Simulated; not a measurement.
# Collinear magnetic orders of CoCu2GeSe4, part 2 of 2

Aim: find out whether CoCu2GeSe4 carries moments, and which collinear order costs least.

Plane-wave spin-polarised DFT; first run at PBEsol with U = 3.5 eV on Co d and U = 6 eV on Cu d; each input names its own settings.

So far. Step 2 (Start 1: ferro +++): The run ends ferromagnetic, with moments up to 2.32 μB; some typed moments fell under 0.15 μB. Step 3 (Run 2 (ferri +−−)): The run ends ferromagnetic, with moments up to 2.32 μB; some typed moments fell under 0.15 μB.

In doubt: couplings from runs with rigid moments are approximate, which bears on exchange couplings and what follows from them.

## 4. Order 3, typed as antiferro q=(0,1/2,0) +−+−−+

Level of this step: PBEsol with U = 3.5 eV on Co d and U = 6 eV on Cu d; plane-wave spin-polarised DFT, collinear, default PAW files, self-consistent single point.

Wavevectors q are in fractions of the reciprocal vectors of the first cell as typed.

The shells start from the occupation matrices of the lowest run so far, in the hope that the orders share one orbital state.

This order needs a doubled cell of 16 atoms.

Input file input.yaml:

```yaml
crystal:
  lattice:
    - [-2.800063, 2.800063, 5.582456]
    - [5.600126, -5.600126, 11.164912]
    - [2.800063, 2.800063, -5.582456]
  atoms:
    - { symbol: Co, position: [0.5, 0.25, 0.0], spin: 3.0 }
    - { symbol: Co, position: [0.5, 0.75, 0.0], spin: -3.0 }
    - { symbol: Cu, position: [0.0, 0.0, 0.0], spin: 1.0 }
    - { symbol: Cu, position: [0.0, 0.5, 0.0], spin: -1.0 }
    - { symbol: Cu, position: [0.25, 0.375, 0.5], spin: -1.0 }
    - { symbol: Cu, position: [0.25, 0.875, 0.5], spin: 1.0 }
    - { symbol: Ge, position: [0.75, 0.125, 0.5] }
    - { symbol: Ge, position: [0.75, 0.625, 0.5] }
    - { symbol: Se, position: [0.622113, 0.0644635, 0.993929] }
    - { symbol: Se, position: [0.622113, 0.5644635, 0.993929] }
    - { symbol: Se, position: [0.871073, 0.432501, 0.493186] }
    - { symbol: Se, position: [0.871073, 0.932501, 0.493186] }
    - { symbol: Se, position: [0.134998, 0.314092, 0.006071] }
    - { symbol: Se, position: [0.134998, 0.814092, 0.006071] }
    - { symbol: Se, position: [0.371816, 0.1889435, 0.506814] }
    - { symbol: Se, position: [0.371816, 0.6889435, 0.506814] }
magnetization:
  spin_polarized: true
kpoints:
  mp_grid: { grid: [8, 4, 8] }
hamiltonian:
  xc: pbesol
  hubbard:
    occupation_matrices:
      a0_more:
        matrix:
          - [0.9912, 0.0, 0.0, 0.0, 0.0]
          - [0.0, 0.9899, 0.0, 0.0, 0.0]
          - [0.0, 0.0, 0.9899, 0.0, 0.0]
          - [0.0, 0.0, 0.0, 0.987, 0.0054]
          - [0.0, 0.0, 0.0, 0.0054, 0.988]
      a0_less:
        matrix:
          - [0.9803, 0.0, 0.0, 0.0, 0.0]
          - [0.0, 0.2132, 0.0, 0.0, 0.0]
          - [0.0, 0.0, 0.2132, 0.0, 0.0]
          - [0.0, 0.0, 0.0, 0.9223, -0.1761]
          - [0.0, 0.0, 0.0, -0.1761, 0.2582]
      a1_more:
        matrix:
          - [0.9939, 0.0, 0.0, 0.0, 0.0]
          - [0.0, 0.9897, 0.0, 0.0, 0.0]
          - [0.0, 0.0, 0.9897, 0.0, 0.0]
          - [0.0, 0.0, 0.0, 0.9903, -0.0043]
          - [0.0, 0.0, 0.0, -0.0043, 0.9873]
      a1_less:
        matrix:
          - [0.992, 0.0, 0.0, 0.0, 0.0]
          - [0.0, 0.9836, 0.0, 0.0, 0.0]
          - [0.0, 0.0, 0.9836, 0.0, 0.0]
          - [0.0, 0.0, 0.0, 0.9899, -0.004]
          - [0.0, 0.0, 0.0, -0.004, 0.9853]
      a2_more:
        matrix:
          - [0.9884, 0.0, 0.0, 0.0, 0.0]
          - [0.0, 0.9884, 0.0, 0.0, 0.0]
          - [0.0, 0.0, 0.9884, 0.0, 0.0]
          - [0.0, 0.0, 0.0, 0.9956, 0.0]
          - [0.0, 0.0, 0.0, 0.0, 0.9896]
      a2_less:
        matrix:
          - [0.9882, 0.0, 0.0, 0.0, 0.0]
          - [0.0, 0.9849, 0.0, 0.0, 0.0]
          - [0.0, 0.0, 0.9849, 0.0, 0.0]
          - [0.0, 0.0, 0.0, 0.9939, 0.001]
          - [0.0, 0.0, 0.0, 0.001, 0.9839]
    sites:
      - { site: 0, l: d, u_eff: 3.5, starting_ns: [{ spin: up, occupation_matrix: a0_more }, { spin: down, occupation_matrix: a0_less }] }
      - { site: 1, l: d, u_eff: 3.5, starting_ns: [{ spin: up, occupation_matrix: a0_less }, { spin: down, occupation_matrix: a0_more }] }
      - { site: 2, l: d, u_eff: 6.0, starting_ns: [{ spin: up, occupation_matrix: a1_more }, { spin: down, occupation_matrix: a1_less }] }
      - { site: 3, l: d, u_eff: 6.0, starting_ns: [{ spin: up, occupation_matrix: a1_less }, { spin: down, occupation_matrix: a1_more }] }
      - { site: 4, l: d, u_eff: 6.0, starting_ns: [{ spin: up, occupation_matrix: a2_less }, { spin: down, occupation_matrix: a2_more }] }
      - { site: 5, l: d, u_eff: 6.0, starting_ns: [{ spin: up, occupation_matrix: a2_more }, { spin: down, occupation_matrix: a2_less }] }
    projectors: ortho-atomic
scf:
  occupations: { method: fermi_dirac, width: 0.05 }
  lower_state_search: "off"
checkpoint:
  write: ground.run
  compress: false
  write_wavefunctions: false
  write_every: 100000
```

The run is started by

```sh
dft run input.yaml --threads 4 --pin off --max-ram 8192MiB --backend cpu --events-out ev --progress --plain --runs-dir out
```

Numbers of over 12 decimals in the logs are rounded to 6 here.

Output:

```text
Engine: dft, aarch64-unknown-linux-gnu
Pseudopotentials: kind: paw
Pseudopotential: Co, paw, valence charge 17, recommended cutoff 420 eV (normal), Co.paw
Pseudopotential: Cu, paw, valence charge 19, recommended cutoff 420 eV (normal), Cu.paw
Pseudopotential: Ge, paw, valence charge 14, recommended cutoff 420 eV (normal), Ge.paw
Pseudopotential: Se, paw, valence charge 16, recommended cutoff 420 eV (normal), Se.paw
Functional definition: PBEsol
  exchange = pbesol_x
  correlation = pbesol_c
Crystal: 16 atoms, lattice volume = 350.147 Å³
[...]
SCF iter   3: F=—  HF=-88439.588594 eV  |F-HF|=—  |Δ(HF+E_count)|=   3.25e-1  Δρ=2.91e-2 (↑2.91e-2 ↓2.91e-2)  dr2=1.43e0  dr2_m=2.33e0  M=0.000 μB ∫|m|=5.704 μB  β_m=0.30  ethr=1.69e-3  ⟨swp⟩=3.8  Hψ=48309  notcnv=0  defer=55
SCF iter   4: F=—  HF=-88439.506245 eV  |F-HF|=—  |Δ(HF+E_count)|=   8.23e-2  Δρ=2.07e-2 (↑2.07e-2 ↓2.07e-2)  dr2=4.86e-1  dr2_m=1.25e0  M=0.000 μB ∫|m|=5.593 μB  β_m=0.30  ethr=5.38e-4  ⟨swp⟩=5.4  Hψ=55778  notcnv=0  defer=78
SCF iter   5: F=—  HF=-88439.575842 eV  |F-HF|=—  |Δ(HF+E_count)|=   6.96e-2  Δρ=1.46e-2 (↑1.46e-2 ↓1.46e-2)  dr2=5.18e-2  dr2_m=6.72e-1  M=0.000 μB ∫|m|=5.639 μB  β_m=0.30  ethr=1.83e-4  ⟨swp⟩=3.5  Hψ=48706  notcnv=0  defer=27
```

The job ended after 6.5 min (4 threads of Arm Neoverse V1, shared host; peak memory 7.5 GiB).

Residual by cycle:

cycle, log10 residual and a bar from the least value:
```
        1        1.5 ##############################
        2        0.7 #####################
        3        0.2 ################
        4       -0.3 ###########
        5       -1.3
```

The run was cut off at its time limit.

After 5 cycles the residual stands at 0.052.

## 5. Run 4 (antiferro q=(0,0,1/2) +−+−+−)

To compare like with like, the orbital state of the lowest run so far is carried over.

The cell is doubled to 16 atoms to hold this order.

Input file input.yaml:

```yaml
crystal:
  lattice:
    - [-2.800063, 2.800063, 5.582456]
    - [2.800063, -2.800063, 5.582456]
    - [5.600126, 5.600126, -11.164912]
  atoms:
    - { symbol: Co, position: [0.5, 0.5, 0.0], spin: 3.0 }
    - { symbol: Co, position: [0.5, 0.5, 0.5], spin: -3.0 }
    - { symbol: Cu, position: [0.0, 0.0, 0.0], spin: 1.0 }
    - { symbol: Cu, position: [0.0, 0.0, 0.5], spin: -1.0 }
    - { symbol: Cu, position: [0.25, 0.75, 0.25], spin: 1.0 }
    - { symbol: Cu, position: [0.25, 0.75, 0.75], spin: -1.0 }
    - { symbol: Ge, position: [0.75, 0.25, 0.25] }
    - { symbol: Ge, position: [0.75, 0.25, 0.75] }
    - { symbol: Se, position: [0.622113, 0.128927, 0.4969645] }
    - { symbol: Se, position: [0.622113, 0.128927, 0.9969645] }
    - { symbol: Se, position: [0.871073, 0.865002, 0.246593] }
    - { symbol: Se, position: [0.871073, 0.865002, 0.746593] }
    - { symbol: Se, position: [0.134998, 0.628184, 0.0030355] }
    - { symbol: Se, position: [0.134998, 0.628184, 0.5030355] }
    - { symbol: Se, position: [0.371816, 0.377887, 0.253407] }
    - { symbol: Se, position: [0.371816, 0.377887, 0.753407] }
magnetization:
  spin_polarized: true
kpoints:
  mp_grid: { grid: [8, 8, 4] }
hamiltonian:
  xc: pbesol
  hubbard:
    occupation_matrices:
      a0_more:
        matrix:
          - [0.9912, 0.0, 0.0, 0.0, 0.0]
          - [0.0, 0.9899, 0.0, 0.0, 0.0]
          - [0.0, 0.0, 0.9899, 0.0, 0.0]
          - [0.0, 0.0, 0.0, 0.987, 0.0054]
          - [0.0, 0.0, 0.0, 0.0054, 0.988]
      a0_less:
        matrix:
          - [0.9803, 0.0, 0.0, 0.0, 0.0]
          - [0.0, 0.2132, 0.0, 0.0, 0.0]
          - [0.0, 0.0, 0.2132, 0.0, 0.0]
          - [0.0, 0.0, 0.0, 0.9223, -0.1761]
          - [0.0, 0.0, 0.0, -0.1761, 0.2582]
      a1_more:
        matrix:
          - [0.9939, 0.0, 0.0, 0.0, 0.0]
          - [0.0, 0.9897, 0.0, 0.0, 0.0]
          - [0.0, 0.0, 0.9897, 0.0, 0.0]
          - [0.0, 0.0, 0.0, 0.9903, -0.0043]
          - [0.0, 0.0, 0.0, -0.0043, 0.9873]
      a1_less:
        matrix:
          - [0.992, 0.0, 0.0, 0.0, 0.0]
          - [0.0, 0.9836, 0.0, 0.0, 0.0]
          - [0.0, 0.0, 0.9836, 0.0, 0.0]
          - [0.0, 0.0, 0.0, 0.9899, -0.004]
          - [0.0, 0.0, 0.0, -0.004, 0.9853]
      a2_more:
        matrix:
          - [0.9884, 0.0, 0.0, 0.0, 0.0]
          - [0.0, 0.9884, 0.0, 0.0, 0.0]
          - [0.0, 0.0, 0.9884, 0.0, 0.0]
          - [0.0, 0.0, 0.0, 0.9956, 0.0]
          - [0.0, 0.0, 0.0, 0.0, 0.9896]
      a2_less:
        matrix:
          - [0.9882, 0.0, 0.0, 0.0, 0.0]
          - [0.0, 0.9849, 0.0, 0.0, 0.0]
          - [0.0, 0.0, 0.9849, 0.0, 0.0]
          - [0.0, 0.0, 0.0, 0.9939, 0.001]
          - [0.0, 0.0, 0.0, 0.001, 0.9839]
    sites:
      - { site: 0, l: d, u_eff: 3.5, starting_ns: [{ spin: up, occupation_matrix: a0_more }, { spin: down, occupation_matrix: a0_less }] }
      - { site: 1, l: d, u_eff: 3.5, starting_ns: [{ spin: up, occupation_matrix: a0_less }, { spin: down, occupation_matrix: a0_more }] }
      - { site: 2, l: d, u_eff: 6.0, starting_ns: [{ spin: up, occupation_matrix: a1_more }, { spin: down, occupation_matrix: a1_less }] }
      - { site: 3, l: d, u_eff: 6.0, starting_ns: [{ spin: up, occupation_matrix: a1_less }, { spin: down, occupation_matrix: a1_more }] }
      - { site: 4, l: d, u_eff: 6.0, starting_ns: [{ spin: up, occupation_matrix: a2_more }, { spin: down, occupation_matrix: a2_less }] }
      - { site: 5, l: d, u_eff: 6.0, starting_ns: [{ spin: up, occupation_matrix: a2_less }, { spin: down, occupation_matrix: a2_more }] }
    projectors: ortho-atomic
scf:
  occupations: { method: fermi_dirac, width: 0.05 }
  lower_state_search: "off"
checkpoint:
  write: ground.run
  compress: false
  write_wavefunctions: false
  write_every: 100000
```

Output:

```text
Engine: dft, aarch64-unknown-linux-gnu
Pseudopotentials: kind: paw
Pseudopotential: Co, paw, valence charge 17, recommended cutoff 420 eV (normal), Co.paw
Pseudopotential: Cu, paw, valence charge 19, recommended cutoff 420 eV (normal), Cu.paw
Pseudopotential: Ge, paw, valence charge 14, recommended cutoff 420 eV (normal), Ge.paw
Pseudopotential: Se, paw, valence charge 16, recommended cutoff 420 eV (normal), Se.paw
Functional definition: PBEsol
  exchange = pbesol_x
  correlation = pbesol_c
Crystal: 16 atoms, lattice volume = 350.147 Å³
[...]
SCF iter   3: F=—  HF=-88439.552461 eV  |F-HF|=—  |Δ(HF+E_count)|=   3.32e-1  Δρ=2.91e-2 (↑2.91e-2 ↓2.91e-2)  dr2=1.42e0  dr2_m=2.32e0  M=0.000 μB ∫|m|=5.852 μB  β_m=0.30  ethr=1.70e-3  ⟨swp⟩=3.8  Hψ=48236  notcnv=0  defer=65
SCF iter   4: F=—  HF=-88439.477999 eV  |F-HF|=—  |Δ(HF+E_count)|=   7.45e-2  Δρ=2.08e-2 (↑2.08e-2 ↓2.08e-2)  dr2=5.15e-1  dr2_m=1.25e0  M=0.000 μB ∫|m|=5.747 μB  β_m=0.30  ethr=5.34e-4  ⟨swp⟩=5.3  Hψ=55850  notcnv=0  defer=72
SCF iter   5: F=—  HF=-88439.543468 eV  |F-HF|=—  |Δ(HF+E_count)|=   6.55e-2  Δρ=1.47e-2 (↑1.47e-2 ↓1.47e-2)  dr2=5.24e-2  dr2_m=6.76e-1  M=0.000 μB ∫|m|=5.784 μB  β_m=0.30  ethr=1.94e-4  ⟨swp⟩=3.5  Hψ=48860  notcnv=0  defer=28
```

Elapsed: 6.5 min, on 4 threads; peak memory 7.5 GiB.

Residual by cycle:

cycle, log10 residual and a bar from the least value:
```
        1        1.4 ##############################
        2        0.7 #####################
        3        0.2 ################
        4       -0.3 ###########
        5       -1.3
```

The run was cut off at its time limit.

After 5 cycles the residual stands at 0.052.

## 6. Ranking

Lowest of the starts tried; no proof of the ground state; magnetic atoms are those with over 0.25 μB in the lowest state with moments; «order kept» is no where a typed moment turned over or fell under 0.15 μB. Ranking, by row:

| typed order | final state | order kept | energy over the lowest (meV an atom) | energy (meV a magnetic atom) | largest moment (μB) | net moment (μB a cell) | atoms |
| --- | --- | --- | --- | --- | --- | --- | --- |
| ferro +++ | ferromagnetic | no | 0 | 0 | 2.325 | 2.998 | 8 |
| ferri +-- | ferromagnetic | no | 0 | 0 | 2.325 | 2.998 | 8 |

## 7. Summary of results

```json
{
 "lowest state found": "ferromagnetic (typed ferro +++)",
 "largest site moment in that state": "2.32 μB",
 "net moment a cell in that state": "3 μB"
}
```

What this shows: Of the runs that finished, the ferromagnetic state from the start «ferro +++» lies lowest, with moments up to 2.32 μB. A coupling run on the lowest state with moments reads a negative rotation (-37 meV a cell at q = (0.00, -0.50, 0.00) of its cell, a point of a coarse mesh), so another order, collinear or not, may lie lower; for orders in the ranking the self-consistent energies outweigh this reading. Not in the ranking, since the run did not finish: «antiferro q=(0,1/2,0) +−+−−+» and «antiferro q=(0,0,1/2) +−+−+−».

Caveats: Only the starts of this study were tried; further patterns, canted and longer-period orders are not in the ranking. The cell is a computed entry of a database, at its computed volume; whether it is the phase that this substance takes at low temperature was not checked, so the results belong to this structure alone.

[Logs and program files are shortened in this print: banners, set-up blocks, solver, clock and traceback lines can be left out without a mark of their own.]

[Logs are printed without paths, hosts, clocks, repeated set-up lines and the standing remarks that a program may print on its own settings, such as how far it seeks lower states.]

[Hosts, paths, dates, database ids (printed as entryN), source tags and the programs' standing remarks are cut or masked in the printed files.]

[Where a cell is said to come from a database of computed structures, the database is the Materials Project.]
